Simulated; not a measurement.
# HfO2 (P2_1/c): Sr_Hf, q = −2, part 2 of 2

Aim: the structure, spin and electronic states of Sr_Hf in HfO2 (P2_1/c) with charge −2. The model is a cell of 96 host atoms with 1 Hf taken out and 1 Sr put in.

Plane-wave PAW DFT, r2SCAN; relaxation and single points of a defect supercell at fixed charge in a uniform background.

So far: Starting point; Relaxation, r2SCAN.

## Step 3: Single point on the relaxed structure

Level of this step: plane-wave PAW DFT, r2SCAN; single point of a charged defect supercell on the structure relaxed with r2SCAN; PAW set soft_1.

The relaxed structure is kept and the sampling changed to a 2×2×2 shifted mesh. This run also reports how far each state near the gap is spread.

The sampling is now a 2×2×2 shifted mesh.

Input file qm2.point/input.yaml:

```yaml
crystal:
  checkpoint: "../qm2.relax.run"
  host: checkpoint
total_charge: -2
basis:
  ecutwfc: 500
  xc_grid: 2
hamiltonian:
  xc: r2scan
  pseudopotentials: { kind: paw, paw: { folder: soft_1 } }
kpoints:
  mp_grid: { grid: [2, 2, 2], shift: [0.5, 0.5, 0.5] }
scf:
  occupations: { method: fermi_dirac, width: 0.01 }
  max_iter: 60
output:
  forces: true
  eigenvalues: true
  charged_corrections:
    epsilon: [[5.04, 0.0, 0.14], [0.0, 5.07, 0.0], [0.14, 0.0, 4.75]]
    static_epsilon: [[20.65, 0.0, 1.35], [0.0, 18.84, 0.0], [1.35, 0.0, 15.26]]
    defect_position: [0.638089, 0.520914, 0.604131]
  eigenstates: { localisation: true }
  populations: true
checkpoint:
  read: "../qm2.relax.run"
  write: "../qm2.point.run"
  compress: false
  write_wavefunctions: false
  write_every: 100000
```

Command:

```sh
$ dft run input.yaml --threads 5 --pin off --max-ram 37683MiB --backend cuda --events-out ev --progress --plain --runs-dir out
```

Numbers of over 12 decimals in the logs are rounded to 6 here.

The log of the run:

```text
[...]
crystal.checkpoint: the structure is that of <dir>, a `relax` run, at its step 6: its result, under r2scan at a charge of -2 e; 96 atoms read, 0 with a starting moment; crystal.structure_sha256 for this input is
[...]
GPU FFT provider: cuFFT
GPU libraries: cuBLAS 13.8.2, cuFFT 12.4.0, cuSOLVER 12.3.4
Crystal: 96 atoms, lattice volume = 1107.655 Å³
Basis set: ecut = 500 eV, 28081 PW (Γ), exchange–correlation on 150×160×160 points (8 copies of the dense FFT grid, shifted against one another)
Bands: 722, of which v1, the nominal top of the filled ones, is band 601 counted from 1 (600 counted from 0)
Symmetry: 1 space group operations
[...]
k-points: 4 of 8 (time reversal used)
[...]
Stability of the state it starts from, as read at its close in the unpolarized treatment: not read negative (Ritz values of 1 − χ₀K, real part plus size of imaginary part, from 1.0 to 1.5, by its mixing steps under no symmetry)
[...]
GPU buffer pool allocated for 480000 grid points (all kernels)
[...]
SCF iter   4: F=-527856.875340 eV  HF=-527856.875340 eV  |F-HF|=9.55e-9  |Δ(HF+E_count)|=   1.22e-8  Δρ=1.76e-6  dr2=2.36e-8  dr2_τ=2.09e-9  ethr=8.32e-12  ⟨swp⟩=5.8  Hψ=11419  notcnv=0
SCF 1 converged in 4 iterations: F = -527856.875340 eV  dr2 = 2.36e-8
[...]
SCF converged after 4 iterations
Free energy (F): -527856.875340 eV
[...]
Internal energy: -527856.875340 eV  (E = F + TS)
E sigma→0 (E₀):  -527856.875340 eV
Fermi energy:    14.825341 eV
[...]
--- Forces (eV/Å), atoms counted from 1 ---
  atom   1  Hf     0.00164793    -0.00376112    -0.00678290
  atom   2  Hf     0.00078918    -0.00298158    -0.00512870
  [... 19 atoms left out ...]
  atom  22  O      0.00347600     0.00074509     0.00080837
  [... 30 atoms left out ...]
  atom  53  O      0.00343946     0.00482169    -0.00101440
  [... 14 atoms left out ...]
  atom  68  O     -0.00093717     0.00399272     0.00351605
  [... 15 atoms left out ...]
  atom  84  O     -0.00080688     0.00279862     0.00058499
  [... 2 atoms left out ...]
  atom  87  Hf    -0.00586410     0.00472064     0.00067228
  atom  88  Sr    -0.00028623    -0.01202205     0.00049200
  [... 1 atom left out ...]
  atom  90  O      0.00344592     0.00298154    -0.00643232
  atom  91  O      0.00334052    -0.00350511     0.00469425
  [... 1 atom left out ...]
  atom  93  O      0.00274957     0.00043020    -0.00012557
  [... 3 atoms left out ...]
  max |Σ_I F_I| component: 1.51e-3 eV/Å
[...]
F Makov-Payne    = n/a  (the rows are of the electrons' constant alone; dft place-levels tells what screens the charge)
[...]
--- Band table (eV) ---
[...]
[... further k-points left out ...]
--- Löwdin populations: 96 sites ---
  site symbol       q [e]
     0     Hf     24.5324
     1     Hf     24.5532
  [... 19 atoms left out ...]
    21      O      6.7825
  [... 30 atoms left out ...]
    52      O      6.7787
  [... 14 atoms left out ...]
    67      O      6.7979
  [... 15 atoms left out ...]
    83      O      6.7539
  [... 2 atoms left out ...]
    86     Hf     24.5202
    87     Sr      8.2281
  [... 1 atom left out ...]
    89      O      6.7929
    90      O      6.7929
  [... 1 atom left out ...]
    92      O      6.7799
  [... 3 atoms left out ...]
  spilling = 0.002902 (of n_electrons = 1202.000000)
```

The job ended after 16 s (1 × NVIDIA H100 80GB HBM3 with 5 threads of AMD EPYC 7R13 (Zen 3), shared host; peak memory 4 GiB).

Under r2SCAN at a 2×2×2 shifted mesh the largest force component on this structure is 0.01 eV/Å.

States next to the filling edge at the first k-point, on the run's own zero (eigenstates.tsv). The participation number counts the atoms that a state is spread over, of 96; bands count from 0.

```tsv
spin	band	energy (eV)	occupation	participation	largest share on	share
both	595	12.118	2.00	43.2	O93	0.06
both	596	12.216	2.00	19.2	O84	0.15
both	597	12.256	2.00	19.7	O84	0.14
both	598	12.345	2.00	22.8	O22	0.13
both	599	12.364	2.00	31.0	O22	0.11
both	600	12.448	2.00	21.1	O22	0.13
both	601	17.261	0.00	51.7	Hf28	0.04
both	602	17.356	0.00	55.5	Hf74	0.04
both	603	17.488	0.00	58.6	Hf75	0.04
both	604	17.576	0.00	45.2	Hf3	0.05
both	605	17.632	0.00	50.2	Hf37	0.06
```

Under r2SCAN at the first k-point of a 2×2×2 shifted mesh, the highest filled state is spread over 21 of 96 atoms, and the lowest empty one, 4.81 eV above it, is spread over 52 of 96 atoms.

Löwdin populations of the atoms near the centre, and their excess over far atoms of the same element, which can also hold differences between inequivalent host sites (the log counts sites from 0):

```tsv
atom	distance from the centre (Å)	electrons	excess
Sr88	0.09	8.228	-
O93	2.25	6.780	0.067
O22	2.31	6.783	0.070
O91	2.37	6.793	0.080
O84	2.37	6.754	0.041
O68	2.40	6.798	0.085
O90	2.43	6.793	0.080
O53	2.44	6.779	0.066
```

From the caveats of place-levels on the r2SCAN run of this state at a 2×2×2 shifted mesh, each cut to its opening words:

- charge −2: it parts from the run at its places by a charge that spreads by about 4 Å along one vector (1.7 Å or more is wide), by its potential at epsilon [[5.04, 0, [...]
- charge −2: its displacements don't fall off away from the defect: farther atoms stand 0.024 Å off the host's places

## Step 4: What came out

```yaml
charge: −2
total_moment: none, the run has no spin polarisation
energy_gained_in_the_first_finished_relaxation_of_this_state_as_set_up: 6.36 eV, from the randomly displaced start
largest_displacement_from_the_ideal_sites: 0.29 Å
neighbours_of_sr88: O 2.27, O 2.29, O 2.32, O 2.42, O 2.42, O 2.44, O 2.45 Å
move_of_sr88_off_its_site: 0.09 Å
highest_filled_state_at_the_first_k_point: spread over 21 of 96 atoms
lowest_empty_state_at_the_first_k_point: 4.81 eV above it, spread over 52 of 96 atoms
```

**Reading.** At charge −2 the cell relaxes by 6.36 eV from its start (a figure that depends in part on that start) in its first finished relaxation; after the last one (r2SCAN) atoms stand up to 0.29 Å from the ideal sites; at the first k-point the highest filled state is spread over 21 of 96 atoms and the lowest empty one lies 4.81 eV above it. place-levels (r2SCAN) holds charge −2 at 0 μB, and puts (−1/−2) at 0.47 eV above the valence top, with a gap of 4.60 eV. The energy fell by 6.360 eV from the randomly displaced start; against the sites as typed, O22 ends farthest off, by 0.29 Å, once the mean shift is taken out. Against a neutral run at the same places, place-levels reads the difference in charge as wide (4.02 Å where it is widest against the cell, wide from 1.75 Å); the carrier so read can be that of either run. Limits: r2SCAN makes the gap too small and tends to spread out bound carriers; spin–orbit coupling, which can matter with heavy atoms, is left out.

[Logs are printed without paths, hosts, clocks, repeated set-up lines and the standing remarks that a program may print on its own settings, such as how far it seeks lower states.]

[Hosts, paths, dates, database ids (printed as entryN), source tags and the programs' standing remarks are cut or masked in the printed files.]

[A defect's name tells the site on which it was built; relaxed atoms can leave that site.]

[For some hosts the program warned that the k-mesh of the response run may be too coarse for force constants and the static dielectric constant; such warnings are not shown here.]
